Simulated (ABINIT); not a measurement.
# A GW chain in ABINIT: AgCl (Chlorargyrite)

How does a plane-wave GW calculation on AgCl (Chlorargyrite) run from the first input to the gap?

Program: ABINIT 10.8.3. Level of theory: PBE and many-body steps on it, plane waves. Results are calculated unless marked as measured.

Report form: the programs' logs are mostly left out.

The database entry behind the starting cell differs from later determinations by our own check (an axis about 1.4 % short against later determinations), so it need not match the best structure at ambient conditions.

**1. Starting point**

It takes space group Fm-3m (No. 225, cubic). The conventional cell has a = 5.470 Å, b = 5.470 Å, c = 5.470 Å, α = 90.00°, β = 90.00°, γ = 90.00°. Nearest to Ag lie 6 Cl at 2.74 Å. Nearest to Cl lie 6 Ag at 2.74 Å. Farther neighbours and most contacts between anions are not listed.

The cell and positions come from the Crystallography Open Database and are kept as given unless a step says otherwise.

**2. Ground state**

This step: ABINIT 10.8.3; DFT, PBE, plane waves, norm-conserving pseudopotentials.

The ground-state density comes first.

run.abi

```
acell 3*1.0 Angstrom
rprim 
  -0.000000000000 2.735000000000 2.735000000000
  2.735000000000 0.000000000000 2.735000000000
  2.735000000000 2.735000000000 -0.000000000000
ntypat 2
znucl 47 17
natom 2
typat 1 2
xred 
  0.000000000000 0.000000000000 0.000000000000
  0.500000000000 0.500000000000 0.500000000000
pp_dirpath "pseudos"
pseudos "Ag.upf, Cl.upf"
ecut 37
ngkpt 6 6 6
nshiftk 1
shiftk 0 0 0
kptopt 1
chksymbreak 0
nband 18
occopt 1
tolvrs 1e-10
nstep 60
prtwf 0
optforces 0
optstress 0
indata_prefix "in"
outdata_prefix "out"
tmpdata_prefix "tmp"
```

Command:

```bash
> OMP_NUM_THREADS=1 mpirun -n 4 abinit run.abi > log
```

Run time: 10 s. Hardware: 4 MPI ranks of Intel Xeon Platinum 8488C (Sapphire Rapids), shared host; peak memory 0.35 GiB; 40 s of CPU time.

Numbers from this step:

```yaml
total_energy: -4665.3095 eV
gap: 0.9064 eV
k_of_the_valence_top: 0.5, 0, 0
k_of_the_conduction_bottom: 0, 0, 0
least_direct_gap: 3.395 eV
```

The gap is indirect, with the least direct gap 2.49 eV higher.

**3. Bands along the symmetry lines**

The cheap functional maps the bands first; the places of the edges decide which points the dearer methods must see.

run.abi

```
acell 3*1.0 Angstrom
rprim 
  -0.000000000000 2.735000000000 2.735000000000
  2.735000000000 0.000000000000 2.735000000000
  2.735000000000 2.735000000000 -0.000000000000
ntypat 2
znucl 47 17
natom 2
typat 1 2
xred 
  0.000000000000 0.000000000000 0.000000000000
  0.500000000000 0.500000000000 0.500000000000
pp_dirpath "pseudos"
pseudos "Ag.upf, Cl.upf"
ecut 37
iscf -2
irdden 1
kptopt 0
nkpt 50
kpt 
  0.00000000 0.00000000 0.00000000
  0.06250000 0.00000000 0.06250000
  0.12500000 0.00000000 0.12500000
  0.18750000 0.00000000 0.18750000
  0.25000000 0.00000000 0.25000000
  0.31250000 0.00000000 0.31250000
  0.37500000 0.00000000 0.37500000
  0.43750000 0.00000000 0.43750000
  0.50000000 0.00000000 0.50000000
  0.51562500 0.03125000 0.51562500
  0.53125000 0.06250000 0.53125000
  0.54687500 0.09375000 0.54687500
  0.56250000 0.12500000 0.56250000
  0.57812500 0.15625000 0.57812500
  0.59375000 0.18750000 0.59375000
  0.60937500 0.21875000 0.60937500
  0.62500000 0.25000000 0.62500000
  0.37500000 0.37500000 0.75000000
  0.32812500 0.32812500 0.65625000
  0.28125000 0.28125000 0.56250000
  0.23437500 0.23437500 0.46875000
  0.18750000 0.18750000 0.37500000
  0.14062500 0.14062500 0.28125000
  0.09375000 0.09375000 0.18750000
  0.04687500 0.04687500 0.09375000
  0.00000000 0.00000000 0.00000000
  0.06250000 0.06250000 0.06250000
  0.12500000 0.12500000 0.12500000
  0.18750000 0.18750000 0.18750000
  0.25000000 0.25000000 0.25000000
  0.31250000 0.31250000 0.31250000
  0.37500000 0.37500000 0.37500000
  0.43750000 0.43750000 0.43750000
  0.50000000 0.50000000 0.50000000
  0.50000000 0.46875000 0.53125000
  0.50000000 0.43750000 0.56250000
  0.50000000 0.40625000 0.59375000
  0.50000000 0.37500000 0.62500000
  0.50000000 0.34375000 0.65625000
  0.50000000 0.31250000 0.68750000
  0.50000000 0.28125000 0.71875000
  0.50000000 0.25000000 0.75000000
  0.50000000 0.21875000 0.71875000
  0.50000000 0.18750000 0.68750000
  0.50000000 0.15625000 0.65625000
  0.50000000 0.12500000 0.62500000
  0.50000000 0.09375000 0.59375000
  0.50000000 0.06250000 0.56250000
  0.50000000 0.03125000 0.53125000
  0.50000000 0.00000000 0.50000000
istwfk *1
nband 20
nbdbuf 2
tolwfr 1e-08
nstep 40
prtwf 0
prtvol 0
indata_prefix "in"
outdata_prefix "out"
tmpdata_prefix "tmp"
```

Wall time 16 s (4 MPI ranks); peak memory 0.33 GiB; 61 s of CPU time.

Numbers from this step:

* gap: 0.9064 eV
* k of the valence top: 0.5, 0.5, 0.5
* k of the conduction bottom: 0, 0, 0
* least direct gap: 3.131 eV

The gap is 0.906 eV, as in the run before at this level.

Electronic bands along the path, in eV, zero at the top of the highest filled band:

```csv
point,band 10,band 11,band 12,band 13,band 14,band 15,band 16,band 17
Γ,-2.57,-2.49,-2.49,-2.49,0.91,10.67,10.67,10.67
halfway,-2.47,-1.88,-1.88,-1.41,3.51,7.37,8.66,10.13
X,-2.36,-2.08,-2.08,-1.96,2.31,7.90,8.78,11.75
halfway,-2.10,-2.05,-1.90,-1.86,2.68,7.77,8.59,11.07
U,-2.14,-1.96,-1.75,-1.13,3.59,7.23,8.17,9.84
jump to K,-2.14,-1.96,-1.75,-1.13,3.59,7.23,8.17,9.84
halfway,-2.29,-1.83,-1.83,-0.26,3.85,7.31,8.01,8.73
Γ,-2.57,-2.49,-2.49,-2.49,0.91,10.67,10.67,10.67
halfway,-2.42,-2.14,-0.86,-0.86,2.98,7.78,9.11,9.11
L,-2.21,-1.87,0.00,0.00,4.12,6.77,7.53,7.53
halfway,-2.21,-1.94,-1.05,-0.53,5.03,5.62,8.10,8.47
W,-2.12,-2.08,-2.07,-1.28,4.25,7.87,7.87,8.01
halfway,-2.09,-2.08,-2.06,-1.57,3.07,7.77,8.43,9.86
X,-2.36,-2.08,-2.08,-1.96,2.31,7.90,8.78,11.75
```

**4. Empty states on the mesh, 4×4×4 mesh, 209 bands**

The sums over transitions need many empty states on a uniform mesh; this step solves for them.

run.abi

```
acell 3*1.0 Angstrom
rprim 
  -0.000000000000 2.735000000000 2.735000000000
  2.735000000000 0.000000000000 2.735000000000
  2.735000000000 2.735000000000 -0.000000000000
ntypat 2
znucl 47 17
natom 2
typat 1 2
xred 
  0.000000000000 0.000000000000 0.000000000000
  0.500000000000 0.500000000000 0.500000000000
pp_dirpath "pseudos"
pseudos "Ag.upf, Cl.upf"
ecut 37
ngkpt 4 4 4
nshiftk 1
shiftk 0 0 0
kptopt 1
chksymbreak 0
irdden 1
istwfk *1
nband 209
prtvol 0
optdriver 6
gwr_task "HDIAGO"
paral_kgb 0
occopt 1
indata_prefix "in"
outdata_prefix "out"
tmpdata_prefix "tmp"
```

Run time: 33 s. Hardware: 4 MPI ranks; peak memory 2.2 GiB.

This step gave:

| Item | Value |
| --- | --- |
| gap | 0.9065 eV |
| k of the valence top | 0.5, 0, 0 |
| k of the conduction bottom | 0, 0, 0 |
| least direct gap | 3.396 eV |
| k points computed | 8 |
| lowest point of the top converged band, above the valence top | 147.8540 eV |

On this mesh the gap is 0.907 eV.

**5. Screening, 4×4×4 mesh, 201 bands, screening to 217.7 eV**

The RPA dielectric matrix is built and inverted for each q.

This step: RPA screening on PBE, plane waves, norm-conserving pseudopotentials.

run.abi, as its differences from that of step 4:

```diff
@@ -20,10 +20,11 @@
 chksymbreak 0
-irdden 1
 istwfk *1
-nband 209
-prtvol 0
-optdriver 6
-gwr_task "HDIAGO"
-paral_kgb 0
 occopt 1
+irdwfk 1
+optdriver 3
+nband 201
+ecuteps 8
+inclvkb 2
+awtr 1
+symchi 1
 indata_prefix "in"
```

It took 59 s on 4 MPI ranks; peak memory 1.3 GiB.

Numbers from this step:

```yaml
eps_infinity_with_local_fields_on_this_mesh_along_the_program_s_q_direction: 5.443
the_same_without_local_fields: 5.921
plasma_frequency: 29.60 eV
plane_waves_in_the_screening_matrix: 307
```

Local fields lower ε∞ by 8 %. On a Γ-centred mesh this coarse the value itself is usually too large, while a short band sum pulls it down.

**6. Self-energy, 4×4×4 mesh, 201 bands, screening to 217.7 eV**

The self-energy is evaluated for the states that the input lists, and the levels follow from it, in one-shot runs by the linearised quasiparticle equation.

This step: G0W0 on PBE, plane waves, norm-conserving pseudopotentials.

run.abi, as its differences from that of step 5:

```diff
@@ -23,8 +23,17 @@
 irdwfk 1
-optdriver 3
+optdriver 4
 nband 201
+gwcalctyp 0
+ecutsigx 37
+symsigma 1
+nkptgw 2
+kptgw 
+  0.5000000000 0.0000000000 0.0000000000
+  0.0000000000 0.0000000000 0.0000000000
+bdgw 
+  12 15
+  11 17
 ecuteps 8
-inclvkb 2
-awtr 1
-symchi 1
+irdscr 1
+ppmodel 1
 indata_prefix "in"
```

Wall time 24 s (4 MPI ranks); peak memory 1.3 GiB.

This step gave:

- G0W0 gap on the points computed: 2.161 eV
- starting gap on the mesh: 0.9065 eV
- k of the valence top: 0.5, 0, 0
- k of the conduction bottom: 0, 0, 0
- Z at the valence top: 0.798
- Z at the conduction bottom: 0.831
- least direct G0W0 gap on the computed points: 4.927 eV

The gap on the mesh goes from 0.91 eV to 2.16 eV, a correction of +1.25 eV.

Limits: finite bands, cutoff and mesh; d shell near the gap, gap tends to lie low; no spin-orbit coupling; coarse k mesh. v1 is the top filled band, c1 the lowest empty one. Levels before and after the correction, in eV, zero at the valence-band top of each column:

```csv
,conduction bottom,valence top
Kohn-Sham,0.91,0.00
G0W0,2.16,0.00
```

```csv
,level,energy (eV)
Kohn-Sham,(0.5 0 0) v2-v1,0.000
Kohn-Sham,(0.5 0 0) c1,4.123
Kohn-Sham,(0.5 0 0) c2,6.773
Kohn-Sham,Γ v3-v1,-2.489
Kohn-Sham,Γ c1,0.907
Kohn-Sham,Γ c2-c4,10.672
G0W0,(0.5 0 0) v2-v1,0.000
G0W0,(0.5 0 0) c1,5.284
G0W0,(0.5 0 0) c2,8.414
G0W0,Γ v3-v1,-2.766
G0W0,Γ c1,2.161
G0W0,Γ c2-c4,12.348
```

**7. Where the time went**

Times are wall times on 4 MPI ranks of Intel Xeon Platinum 8488C (Sapphire Rapids), shared host, good to a factor of about two.

```csv
step,time,share,memory (GiB)
ground state,10 s,7 %,0.35
bands along the symmetry lines,16 s,11 %,0.33
empty states on the mesh,33 s,23 %,2.2
screening,59 s,42 %,1.3
self-energy,24 s,17 %,1.3
```

**8. What came out**

- PBE gap: 0.91 eV, indirect
- G0W0 gap on the mesh: 2.16 eV
- GW settings: 4×4×4 mesh, 201 bands, screening to 217.7 eV, Godby-Needs plasmon pole
- known limits: not at the basis limit; d shell near the gap, gap tends to lie low; no spin-orbit coupling; coarse k mesh

G0W0 moves the gap on the mesh from 0.91 eV to 2.16 eV (+1.25 eV), with Z of 0.80 and 0.83 at the edges. Local fields lower the RPA ε∞ on this mesh from 5.92 to 5.44; a Γ-centred mesh this coarse tends to raise both, most where the direct gap is narrow, while a short band sum lowers them. Only 2 of the mesh's irreducible points were corrected, so a valley elsewhere could overtake. The dearest step here is «screening». Bands and cutoff are finite, so the gap is not at the basis limit. The miss can reach some tenths of an eV and take either sign; the mesh is an error of its own. In the G0W0 run levels were corrected at 2 k points alone, so a gap called «on the mesh» is the least over those, and an edge elsewhere would be missed. The 4×4×4 mesh is coarse for this cell, which bears on the long-range parts of exchange and screening. A d shell, filled or nearly so, lies near the gap. One-shot GW converges very slowly in bands there, not always from below, and on a semilocal start the gap tends to come out low; starts rich in exact exchange can overshoot instead. The many-body steps are scalar-relativistic: spin-orbit coupling is not in them.

[Paths, hosts, dates, memory and timing lines, banners, echoed tables and standing remarks are left out of the program output.]

[Logs are printed without paths, hosts, clocks, repeated set-up lines and the standing remarks that a program may print on its own settings, such as how far it seeks lower states.]

[Runs of the session that timed out or met a known fault of the program may be left out.]

[Hosts, paths, dates, database ids (printed as entryN), source tags and the programs' standing remarks are cut or masked in the printed files.]

[G0W0 gaps are taken among the corrected bands and points alone; a level outside them can change the order at an edge.]

[Where the unnamed code stands beside ABINIT at settings called matched, ABINIT's density can come from a denser mesh and the files from another edition; pairs whose starting gaps differed by over 0.03 eV were left out, so agreement reads better than it is.]
